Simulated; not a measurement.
## Sb_Zn (−1) in a 72-atom cell of ZnO (P6_3mc)

How does the lattice of ZnO (P6_3mc) respond to Sb_Zn at charge −1, and which states lie at the filling edge? The model is a cell of 72 host atoms with 1 Zn taken out and 1 Sb put in.

Main program and level: unnamed code; plane-wave PAW DFT, r2SCAN; relaxation and single points of a defect supercell at fixed charge in a uniform background.

## Step 1: The structure

The cell holds 72 atoms: 35 Zn, 36 O and 1 Sb. Its edges and angles: a = 9.705 Å, b = 9.705 Å, c = 10.424 Å, α = 90.0°, β = 90.0°, γ = 120.0°. It derives from ZnO (space group P6_3mc). Nearest the centre at fractional (0.444, 0.556, 0.500): Sb38 at 0.00 Å, O11 at 1.97 Å, O43 at 1.97 Å, O35 at 1.97 Å, O40 at 1.98 Å, Zn9 at 3.21 Å, Zn41 at 3.21 Å, Zn13 at 3.21 Å. The cell carries charge −1.

Structure file:

```xyz
72
Lattice="9.7047 0.0000 0.0000 -4.8523 8.4045 0.0000 0.0000 0.0000 10.4244" Properties=species:S:1:pos:R:3 pbc="T T T"
Zn    1.6174    0.9338    2.6083
Zn    0.0000    1.8677    0.0022
O     1.6174    0.9338    4.5862
O     0.0000    1.8677    1.9801
Zn    1.6174    0.9338    7.8205
Zn    0.0000    1.8677    5.2144
O     1.6174    0.9338    9.7984
O     0.0000    1.8677    7.1923
Zn    0.0000    3.7353    2.6083
Zn   -1.6174    4.6692    0.0022
O     0.0000    3.7353    4.5862
O    -1.6174    4.6692    1.9801
Zn    0.0000    3.7353    7.8205
Zn   -1.6174    4.6692    5.2144
O     0.0000    3.7353    9.7984
O    -1.6174    4.6692    7.1923
Zn   -1.6174    6.5368    2.6083
Zn   -3.2349    7.4707    0.0022
O    -1.6174    6.5368    4.5862
O    -3.2349    7.4707    1.9801
Zn   -1.6174    6.5368    7.8205
Zn   -3.2349    7.4707    5.2144
O    -1.6174    6.5368    9.7984
O    -3.2349    7.4707    7.1923
Zn    4.8523    0.9338    2.6083
Zn    3.2349    1.8677    0.0022
O     4.8523    0.9338    4.5862
O     3.2349    1.8677    1.9801
Zn    4.8523    0.9338    7.8205
Zn    3.2349    1.8677    5.2144
O     4.8523    0.9338    9.7984
O     3.2349    1.8677    7.1923
Zn    3.2349    3.7353    2.6083
Zn    1.6174    4.6692    0.0022
O     3.2349    3.7353    4.5862
O     1.6174    4.6692    1.9801
Zn    3.2349    3.7353    7.8205
Sb    1.6174    4.6692    5.2144
O     3.2349    3.7353    9.7984
O     1.6174    4.6692    7.1923
Zn    1.6174    6.5368    2.6083
Zn    0.0000    7.4707    0.0022
O     1.6174    6.5368    4.5862
O     0.0000    7.4707    1.9801
Zn    1.6174    6.5368    7.8205
Zn    0.0000    7.4707    5.2144
O     1.6174    6.5368    9.7984
O     0.0000    7.4707    7.1923
Zn    8.0872    0.9338    2.6083
Zn    6.4698    1.8677    0.0022
O     8.0872    0.9338    4.5862
O     6.4698    1.8677    1.9801
Zn    8.0872    0.9338    7.8205
Zn    6.4698    1.8677    5.2144
O     8.0872    0.9338    9.7984
O     6.4698    1.8677    7.1923
Zn    6.4698    3.7353    2.6083
Zn    4.8523    4.6692    0.0022
O     6.4698    3.7353    4.5862
O     4.8523    4.6692    1.9801
Zn    6.4698    3.7353    7.8205
Zn    4.8523    4.6692    5.2144
O     6.4698    3.7353    9.7984
O     4.8523    4.6692    7.1923
Zn    4.8523    6.5368    2.6083
Zn    3.2349    7.4707    0.0022
O     4.8523    6.5368    4.5862
O     3.2349    7.4707    1.9801
Zn    4.8523    6.5368    7.8205
Zn    3.2349    7.4707    5.2144
O     4.8523    6.5368    9.7984
O     3.2349    7.4707    7.1923
```

Known beforehand: the electronic dielectric constant, (5.30, 5.30, 5.34), and the static one, (10.07, 10.07, 10.93), from a response run on this crystal (DFPT, PBEsol) at that run's own cell.

The cell's shortest repeat is 9.7 Å.

## Step 2: Relaxing the atoms, r2SCAN

Random displacements of about 0.05 Å break the site symmetry at the start, so that the relaxation can reach a distorted minimum if there is one. Forces are taken at one point at (¼, ¼, ¼). The cell holds 1 electron more than the neutral one, with a uniform background that keeps it neutral on the whole.

qm1.relax/input.yaml

```yaml
crystal:
  lattice:
    - [3.23489549, 0.0, 0.0]
    - [-1.61744775, 2.80150168, 0.0]
    - [0.0, 0.0, 5.2122085]
  atoms:
    - { symbol: Zn, position: [0.66666667, 0.33333333, 0.50041752] }
    - { symbol: Zn, position: [0.33333333, 0.66666667, 0.00041752] }
    - { symbol: O, position: [0.66666667, 0.33333333, 0.87989248] }
    - { symbol: O, position: [0.33333333, 0.66666667, 0.37989248] }
  supercell: [3, 3, 2]
  defects: [{ substitution: { at: 37, symbol: Sb } }]
total_charge: -1
basis:
  ecutwfc: 500
  xc_grid: 2
hamiltonian:
  xc: r2scan
  pseudopotentials: { kind: paw, paw: { folder: soft_1 } }
kpoints:
  mp_grid: { grid: [1, 1, 1], shift: [0.25, 0.25, 0.25] }
scf:
  occupations: { method: fixed }
  max_iter: 100
output:
  forces: true
  charged_corrections: { epsilon: [5.3, 5.3, 5.34], static_epsilon: [10.07, 10.07, 10.93] }
relax:
  f_tol: 0.02
  max_steps: 80
  random_displacement: { amplitude: 0.05, seed: 5815 }
checkpoint:
  write: "../qm1.relax.run"
  compress: false
  write_wavefunctions: true
  write_every: 100000
```

Run with:

```
$ dft run input.yaml --threads 4 --pin off --max-ram 15073MiB --backend cpu --events-out ev --progress --plain --runs-dir out
```

Numbers of over 12 decimals in the logs are rounded to 6 here.

The log of the run:

```text
[... repeated set-up lines and file paths are left out, and long positions are rounded to six places ...]
Engine: dft, aarch64-unknown-linux-gnu
Pseudopotentials: kind: paw
Pseudopotential: Zn, paw, valence charge 12, recommended cutoff 500 eV (meta_gga), soft_1/Zn.paw
Pseudopotential: O, paw, valence charge 6, recommended cutoff 500 eV (meta_gga), soft_1/O.paw
Pseudopotential: Sb, paw, valence charge 15, recommended cutoff 500 eV (meta_gga), soft_1/Sb.paw
Functional definition: r2SCAN
  parameter k0 = 0.174
  parameter k1 = 0.065
  parameter a1 = 4.9479
  exchange = r2scan_x(k0 = k0, k1 = k1, a1 = a1)
  correlation = r2scan_c
Crystal: 72 atoms, lattice volume = 850.248 Å³
Basis set: ecut = 500 eV, 21561 PW (Γ), exchange–correlation on 144×144×160 points (8 copies of the dense FFT grid, shifted against one another)
Bands: 398, of which v1, the nominal top of the filled ones, is band 326 counted from 1 (325 counted from 0)
Symmetry: 1 space group operations
k-points: 1
Non-local potential: Zn, projectors of the file, l = 0: 2, l = 1: 2, l = 2: 3, l = 3: 1
Non-local potential: O, projectors of the file, l = 0: 2, l = 1: 2, l = 2: 1
Non-local potential: Sb, projectors of the file, l = 0: 2, l = 1: 2, l = 2: 2, l = 3: 1
PAW form: soft (Blöchl's): semilocal exchange-correlation on the pseudo side does not see the compensation charge
PAW frozen core: Zn, regenerated for the run's functional (the file was generated under x = pbe(κ = 0.804, μ = 0.219515), c = pbe(β = 0.066725))
PAW frozen core: O, regenerated for the run's functional (the file was generated under x = pbe(κ = 0.804, μ = 0.219515), c = pbe(β = 0.066725))
PAW frozen core: Sb, regenerated for the run's functional (the file was generated under x = pbe(κ = 0.804, μ = 0.219515), c = pbe(β = 0.066725))
PAW one-centre angular grid: Zn, 590 points (default); XC on 160 Gauss nodes
PAW one-centre angular grid: O, 302 points (default); XC on 160 Gauss nodes
PAW one-centre angular grid: Sb, 590 points (default); XC on 160 Gauss nodes
Initial density: superposition of atomic densities (chi_scale 0.1, normalization cell, long waves kept (reshape's long-wave potential 0.14 eV rms))
Initial wavefunctions: pseudopotential atomic-orbital guess
Functional: x = r2scan, c = r2scan; τ floored in thin density (d = 2e-4 eV/Å³)
SCF iter   1: F=—  HF=-143390.902274 eV  |F-HF|=—  |Δ(HF+E_count)|=         —  Δρ=1.15e-1  dr2=6.47e1  dr2_τ=1.68e0  ethr=3.10e-3  ⟨swp⟩=5.0  Hψ=1449  notcnv=0  defer=70
preconditioner: auto → Resta (q_TF=auto, 2.610 Å⁻¹)  ε∞=5.6  [insulator: Δε(μ)=0.394 eV  Ē_g=15.130 eV  n_scr=242 (ndim 8)  ℏωp=32.5 eV  f_vac=0.000  ε∞_Penn≈5.6]
SCF iter   2: F=—  HF=-143376.229418 eV  |F-HF|=—  |Δ(HF+E_count)|=    1.47e1  Δρ=2.88e-2  dr2=6.58e0  dr2_τ=3.09e-1  ethr=3.10e-3  ⟨swp⟩=3.0  Hψ=726  notcnv=0  defer=70
SCF iter   3: F=—  HF=-143375.458540 eV  |F-HF|=—  |Δ(HF+E_count)|=   7.71e-1  Δρ=2.04e-2  dr2=2.95e0  dr2_τ=7.06e-2  ethr=1.01e-3  ⟨swp⟩=2.0  Hψ=757  notcnv=0  defer=70
SCF iter   4: F=—  HF=-143375.395584 eV  |F-HF|=—  |Δ(HF+E_count)|=   6.30e-2  Δρ=7.72e-3  dr2=2.48e-1  dr2_τ=9.63e-3  ethr=4.53e-4  ⟨swp⟩=3.0  Hψ=619  notcnv=0  defer=70
SCF iter   5: F=—  HF=-143375.579548 eV  |F-HF|=—  |Δ(HF+E_count)|=   1.84e-1  Δρ=3.75e-3  dr2=9.73e-2  dr2_τ=7.30e-3  ethr=3.80e-5  ⟨swp⟩=3.0  Hψ=760  notcnv=0  defer=70
SCF iter   6: F=—  HF=-143375.552850 eV  |F-HF|=—  |Δ(HF+E_count)|=   2.67e-2  Δρ=1.27e-3  dr2=7.05e-3  dr2_τ=1.39e-4  ethr=1.49e-5  ⟨swp⟩=3.0  Hψ=655  notcnv=0  defer=70
SCF iter   7: F=—  HF=-143375.557267 eV  |F-HF|=—  |Δ(HF+E_count)|=   4.42e-3  Δρ=3.93e-4  dr2=8.33e-4  dr2_τ=5.40e-5  ethr=1.08e-6  ⟨swp⟩=2.0  Hψ=659  notcnv=0  defer=70
SCF iter   8: F=—  HF=-143375.557556 eV  |F-HF|=—  |Δ(HF+E_count)|=   2.90e-4  Δρ=2.52e-4  dr2=3.03e-4  dr2_τ=1.93e-5  ethr=1.28e-7  ⟨swp⟩=2.0  Hψ=648  notcnv=0  defer=70
SCF iter   9: F=—  HF=-143375.557443 eV  |F-HF|=—  |Δ(HF+E_count)|=   1.14e-4  Δρ=7.20e-5  dr2=3.13e-5  dr2_τ=2.57e-6  ethr=4.65e-8  ⟨swp⟩=2.0  Hψ=616  notcnv=0  defer=70
SCF iter  10: F=-143375.557440 eV  HF=-143375.557443 eV  |F-HF|=2.57e-6  |Δ(HF+E_count)|=   4.45e-8  Δρ=3.19e-5  dr2=6.92e-6  dr2_τ=5.24e-7  ethr=1.53e-9  ⟨swp⟩=4.0  Hψ=1375  notcnv=0
SCF 1 converged in 10 iterations: F = -143375.557440 eV  dr2 = 6.92e-6
  greatest PAW one-centre occupation: 0.996 electrons in one spin orbital (limit 2), on the Sb atom at site 37 (counted from 0), in its partial waves of l = 2
relax step   1: F+E_penalty+E_count = -143375.55744035 eV  Δ(F+E_penalty+E_count) = +0.000e0 eV  max|allowed force component| = 3.011e0 eV/Å  Δτ_max = 0.0000 Å  (10 SCF iters, dr2 threshold 1.00e-5 eV, accepted)
[... the SCF cycles and remarks between the steps are left out from here to the last step ...]
relax step   2: F+E_penalty+E_count = -143377.22014725 eV  Δ(F+E_penalty+E_count) = -1.663e0 eV  max|allowed force component| = 1.458e0 eV/Å  Δτ_max = 0.1149 Å  (7 SCF iters, dr2 threshold 1.00e-4 eV, accepted)
relax step   3: F+E_penalty+E_count = -143377.93764884 eV  Δ(F+E_penalty+E_count) = -7.175e-1 eV  max|allowed force component| = 2.777e-1 eV/Å  Δτ_max = 0.1645 Å  (7 SCF iters, dr2 threshold 1.00e-4 eV, accepted)
relax step   4: F+E_penalty+E_count = -143378.04949413 eV  Δ(F+E_penalty+E_count) = -1.118e-1 eV  max|allowed force component| = 2.127e-1 eV/Å  Δτ_max = 0.2000 Å  (8 SCF iters, dr2 threshold 4.82e-6 eV, accepted)
relax step   5: F+E_penalty+E_count = -143378.07527965 eV  Δ(F+E_penalty+E_count) = -2.579e-2 eV  max|allowed force component| = 2.704e-1 eV/Å  Δτ_max = 0.1210 Å  (8 SCF iters, dr2 threshold 2.83e-6 eV, accepted)
relax step   6: F+E_penalty+E_count = -143378.06405795 eV  Δ(F+E_penalty+E_count) = +1.122e-2 eV  max|allowed force component| = 7.374e-1 eV/Å  Δτ_max = 0.2000 Å  (7 SCF iters, dr2 threshold 4.29e-5 eV, rejected (line search))
relax step   7: F+E_penalty+E_count = -143378.11128882 eV  Δ(F+E_penalty+E_count) = -3.601e-2 eV  max|allowed force component| = 1.716e-1 eV/Å  Δτ_max = 0.0975 Å  (9 SCF iters, accepted)
relax step   8: F+E_penalty+E_count = -143378.12795714 eV  Δ(F+E_penalty+E_count) = -1.667e-2 eV  max|allowed force component| = 1.186e-1 eV/Å  Δτ_max = 0.1000 Å  (7 SCF iters, dr2 threshold 1.19e-5 eV, accepted)
relax step   9: F+E_penalty+E_count = -143378.14140003 eV  Δ(F+E_penalty+E_count) = -1.344e-2 eV  max|allowed force component| = 1.325e-1 eV/Å  Δτ_max = 0.1463 Å  (7 SCF iters, dr2 threshold 5.67e-6 eV, accepted)
relax step  10: F+E_penalty+E_count = -143378.14983176 eV  Δ(F+E_penalty+E_count) = -8.432e-3 eV  max|allowed force component| = 7.809e-2 eV/Å  Δτ_max = 0.0408 Å  (6 SCF iters, dr2 threshold 8.39e-6 eV, accepted)
relax step  11: F+E_penalty+E_count = -143378.15076948 eV  Δ(F+E_penalty+E_count) = -9.377e-4 eV  max|allowed force component| = 1.069e-1 eV/Å  Δτ_max = 0.0489 Å  (7 SCF iters, dr2 threshold 2.12e-6 eV, accepted)
relax step  12: F+E_penalty+E_count = -143378.15339061 eV  Δ(F+E_penalty+E_count) = -2.621e-3 eV  max|allowed force component| = 8.635e-2 eV/Å  Δτ_max = 0.0229 Å  (5 SCF iters, dr2 threshold 3.97e-6 eV, accepted)
relax step  13: F+E_penalty+E_count = -143378.15414376 eV  Δ(F+E_penalty+E_count) = -7.532e-4 eV  max|allowed force component| = 2.263e-2 eV/Å  Δτ_max = 0.0082 Å  (5 SCF iters, dr2 threshold 4.86e-6 eV, accepted)
SCF iter   1: F=—  HF=-143378.153349 eV  |F-HF|=—  |Δ(HF+E_count)|=         —  Δρ=2.16e-4  dr2=1.84e-4  dr2_τ=1.60e-3  ethr=2.80e-7  ⟨swp⟩=5.0  Hψ=904  notcnv=0  defer=70
SCF iter   2: F=—  HF=-143378.153614 eV  |F-HF|=—  |Δ(HF+E_count)|=   2.65e-4  Δρ=1.09e-4  dr2=3.96e-5  dr2_τ=2.28e-6  ethr=2.83e-8  ⟨swp⟩=2.0  Hψ=761  notcnv=0  defer=70
SCF iter   3: F=—  HF=-143378.154308 eV  |F-HF|=—  |Δ(HF+E_count)|=   6.94e-4  Δρ=3.65e-5  dr2=7.90e-6  dr2_τ=1.02e-6  ethr=6.07e-9  ⟨swp⟩=2.0  Hψ=657  notcnv=0  defer=67
SCF iter   4: F=—  HF=-143378.154308 eV  |F-HF|=—  |Δ(HF+E_count)|=   1.20e-7  Δρ=9.94e-6  dr2=6.17e-7  dr2_τ=7.79e-8  ethr=1.21e-9  ⟨swp⟩=2.0  Hψ=655  notcnv=0  defer=67
SCF iter   5: F=—  HF=-143378.154308 eV  |F-HF|=—  |Δ(HF+E_count)|=   2.36e-7  Δρ=3.60e-6  dr2=1.21e-7  dr2_τ=3.89e-9  ethr=1.53e-11  ⟨swp⟩=5.0  Hψ=1376  notcnv=0
SCF iter   6: F=-143378.154308 eV  HF=-143378.154308 eV  |F-HF|=5.07e-8  |Δ(HF+E_count)|=   2.84e-8  Δρ=2.76e-6  dr2=3.93e-8  dr2_τ=1.89e-9  ethr=1.53e-11  ⟨swp⟩=4.0  Hψ=1375  notcnv=0
SCF 14 converged in 6 iterations: F = -143378.154308 eV  dr2 = 3.93e-8
relax step  14: F+E_penalty+E_count = -143378.15430820 eV  Δ(F+E_penalty+E_count) = -1.644e-4 eV  max|allowed force component| = 3.250e-3 eV/Å  Δτ_max = 0.0035 Å  (6 SCF iters, accepted)
NSCF: frozen V_eff on 1 k-points
the band table was solved once a step of the walk had ended and its energy, with any forces and stress, was formed, with the checks that follow a solve (1538 applications of the Hamiltonian). They found nothing against the state; [...]
iter 1 solved again at ethr=6.05e-12 eV; its pass at ethr=3.10e-3 eV (dr2=3.94e-8 eV) is discarded
SCF iter   1: F=—  HF=-143378.154308 eV  |F-HF|=—  |Δ(HF+E_count)|=         —  Δρ=2.76e-6  dr2=3.93e-8  dr2_τ=1.89e-9  ethr=6.05e-12  ⟨swp⟩=2.0  Hψ=1409  notcnv=0
SCF iter   2: F=-143378.154308 eV  HF=-143378.154308 eV  |F-HF|=3.58e-9  |Δ(HF+E_count)|=   1.44e-8  Δρ=7.46e-7  dr2=5.77e-9  dr2_τ=4.39e-10  ethr=6.02e-12  ⟨swp⟩=4.0  Hψ=1058  notcnv=0
SCF 15 converged in 2 iterations: F = -143378.154308 eV  dr2 = 5.77e-9
NSCF: frozen V_eff on 1 k-points
the band table was solved once a step of the walk had ended and its energy, with any forces and stress, was formed, with the checks that follow a solve (1134 applications of the Hamiltonian). They found nothing against the state; [...]
SCF converged after 2 iterations
Free energy (F): -143378.154308 eV
Harris-Foulkes:  -143378.154308 eV  (|F-HF|=3.58e-9)
Internal energy: -143378.154308 eV  (E = F + TS)
E sigma→0 (E₀):  -143378.154308 eV
Fermi energy:    9.738488 eV
--- Per-component energies (eV) ---
  E_band       = 777.326869
  E_kinetic    = 11387.176060
  E_local      = -79344.326599  (includes V_loc(G=0)·N_el)
  E_nonlocal   = 31372.304037
  E_hartree    = 29989.137316
  E_xc         = -5083.025693
  E_vxc        = -5554.494579  (∫ρ·V_xc dr)
  E_paw        = -77651.162400  (= ΣΔE_a)
  E_vpaw       = -17388.944368  (= ΣTr[D̂ρ^β])
  E_aug_tail   = 0.011686  (compensation charges beyond the density's cutoff)
  E_vtau       = 327.327430  (kinetic-family band-sum trace: ∫τ·v_τ [+ j·A + Jᵃ·Aᵃ] dr)
  E_ewald      = -54041.233302
  E_core_change = -7.035414  (= ΣΔE_core)
  E_smearing   = -0.000000  (= −TS)
  E_closure    = 0.000000  (closes the sum)
  E_deformation_potential = -14.385790  (in the stress; not in F)
  Σ components = -143378.154308   (vs F -143378.154308, Δ=0.00e0)
--- Forces (eV/Å), atoms counted from 1 ---
  atom   1  Zn    -0.00137370     0.00044771     0.00019520
  atom   2  Zn     0.00035951    -0.00015401     0.00041661
  [... 6 atoms left out ...]
  atom   9  Zn    -0.00097802    -0.00171718     0.00049323
  [... 1 atom left out ...]
  atom  11  O     -0.00100378     0.00301999    -0.00079340
  [... 1 atom left out ...]
  atom  13  Zn     0.00090851     0.00100271     0.00047562
  [... 19 atoms left out ...]
  atom  33  Zn    -0.00042955     0.00046028    -0.00305245
  [... 1 atom left out ...]
  atom  35  O     -0.00268624     0.00215927     0.00159173
  [... 2 atoms left out ...]
  atom  38  Sb     0.00200202    -0.00263045     0.00312667
  [... 1 atom left out ...]
  atom  40  O      0.00044551     0.00039029     0.00113287
  atom  41  Zn     0.00116595     0.00086730    -0.00010373
  [... 1 atom left out ...]
  atom  43  O     -0.00251879     0.00047605    -0.00097471
  [... 1 atom left out ...]
  atom  45  Zn    -0.00062417    -0.00093706     0.00032429
  [... 27 atoms left out ...]
  max |Σ_I F_I| component: 1.27e-2 eV/Å
--- Charged-cell corrections in eV (Makov–Payne, q = -1.000 e, ε = [10.070, 10.070, 10.930]) ---
  F (periodic)     = -143378.154308  (uncorrected; the corrections below are reported, never added to it)
  E_corr1          = +0.209311  (monopole, q²α_M/2ε̄L, of the cell on which ε is isotropic)
  F Makov-Payne    = -143377.944997  (F + E_corr1; no measured alignment; for a localised charge, not one spread in a band: unchecked)
  no potential alignment in this run, which stands beside a crystal: run the host's input off dft write-host-input, and read the two finished runs by dft place-levels (neither reads a slab, a wire or a sheet, whose cell leaves a vacuum)
--- Band table (eV) ---
  k-point 0: bands = ["-22.2848", "-22.2454", "-22.1986", "-22.1695", [... 390 left out ...] "17.7926", "17.9185", "17.9757", "18.0306"]
--- Relaxed structure (14 steps of the walk, 13 accepted, 0 SCFs on fresh bases) ---
  F+E_penalty+E_count = -143378.15430820 eV   max|allowed force component| = 3.250e-3 eV/Å
  atoms:
    - { symbol: Zn, position: [0.221032, 0.108737, 0.250401] }
    - { symbol: Zn, position: [0.107009, 0.214757, 0.001352] }
    [... 6 atoms left out ...]
    - { symbol: Zn, position: [0.222473, 0.444602, 0.232881] }
    [... 1 atom left out ...]
    - { symbol: O, position: [0.231862, 0.452226, 0.427699] }
    [... 1 atom left out ...]
    - { symbol: Zn, position: [0.211113, 0.438518, 0.763790] }
    [... 19 atoms left out ...]
    - { symbol: Zn, position: [0.555650, 0.443666, 0.228611] }
    [... 1 atom left out ...]
    - { symbol: O, position: [0.557572, 0.443167, 0.423387] }
    [... 2 atoms left out ...]
    - { symbol: Sb, position: [0.450820, 0.550400, 0.516544] }
    [... 1 atom left out ...]
    - { symbol: O, position: [0.442316, 0.554951, 0.765773] }
    - { symbol: Zn, position: [0.554581, 0.776276, 0.231315] }
    [... 1 atom left out ...]
    - { symbol: O, position: [0.548582, 0.767649, 0.426294] }
    [... 1 atom left out ...]
    - { symbol: Zn, position: [0.560501, 0.786493, 0.763545] }
    [... 27 atoms left out ...]
```

Wall time 6.5 min (4 threads of Arm Neoverse V2, shared host); peak memory 2.9 GiB; 25 min of CPU time.

Step by step:

| step | energy less that of the first step (eV) | largest force component (eV/Å) |
| --- | --- | --- |
| 1 | 0.0000 | 3.0114 |
| 2 | -1.6627 | 1.4581 |
| 3 | -2.3802 | 0.2777 |
| 4 | -2.4921 | 0.2127 |
| 5 | -2.5178 | 0.2704 |
| 6 | -2.5066 | 0.7374 |
| 7 | -2.5538 | 0.1716 |
| 8 | -2.5705 | 0.1186 |
| 9 | -2.5840 | 0.1325 |
| 10 | -2.5924 | 0.0781 |
| 11 | -2.5933 | 0.1069 |
| 12 | -2.5960 | 0.0863 |
| 13 | -2.5967 | 0.0226 |
| 14 | -2.5969 | 0.0032 |

Relaxation step 6 was tried and not accepted.

The atoms that moved most (Å, from the sites as typed, ahead of the random displacement, the mean shift of all atoms taken out):

| atom | dx | dy | dz | length |
| --- | --- | --- | --- | --- |
| O40 | -0.021 | -0.001 | 0.793 | 0.794 |
| Zn33 | 0.001 | -0.002 | -0.222 | 0.222 |
| Zn34 | -0.015 | 0.000 | -0.196 | 0.197 |
| Sb38 | 0.083 | -0.039 | 0.173 | 0.196 |
| Zn41 | -0.006 | -0.008 | -0.194 | 0.194 |
| O15 | -0.101 | -0.051 | 0.139 | 0.179 |
| Zn9 | -0.002 | 0.006 | -0.178 | 0.178 |
| Zn13 | -0.083 | -0.045 | 0.144 | 0.173 |

The largest force component ends at 0.0033 eV/Å, within the tolerance of 0.02 eV/Å. The energy fell by 2.60 eV, counted from the randomly displaced start.

Neighbours of Sb38 at the end:

| atom | distance (Å) |
| --- | --- |
| O35 | 2.044 |
| O43 | 2.057 |
| O11 | 2.063 |
| O40 | 2.600 |
| Zn37 | 3.169 |
| Zn62 | 3.201 |
| Zn30 | 3.209 |
| Zn70 | 3.241 |
| Zn6 | 3.251 |
| Zn45 | 3.252 |
| Zn13 | 3.272 |

(Part 1 of 2 ends here.)

[Logs are printed without paths, hosts, clocks, repeated set-up lines and the standing remarks that a program may print on its own settings, such as how far it seeks lower states.]

[Hosts, paths, dates, database ids (printed as entryN), source tags and the programs' standing remarks are cut or masked in the printed files.]

[A defect's name tells the site on which it was built; relaxed atoms can leave that site.]

[For some hosts the program warned that the k-mesh of the response run may be too coarse for force constants and the static dielectric constant; such warnings are not shown here.]
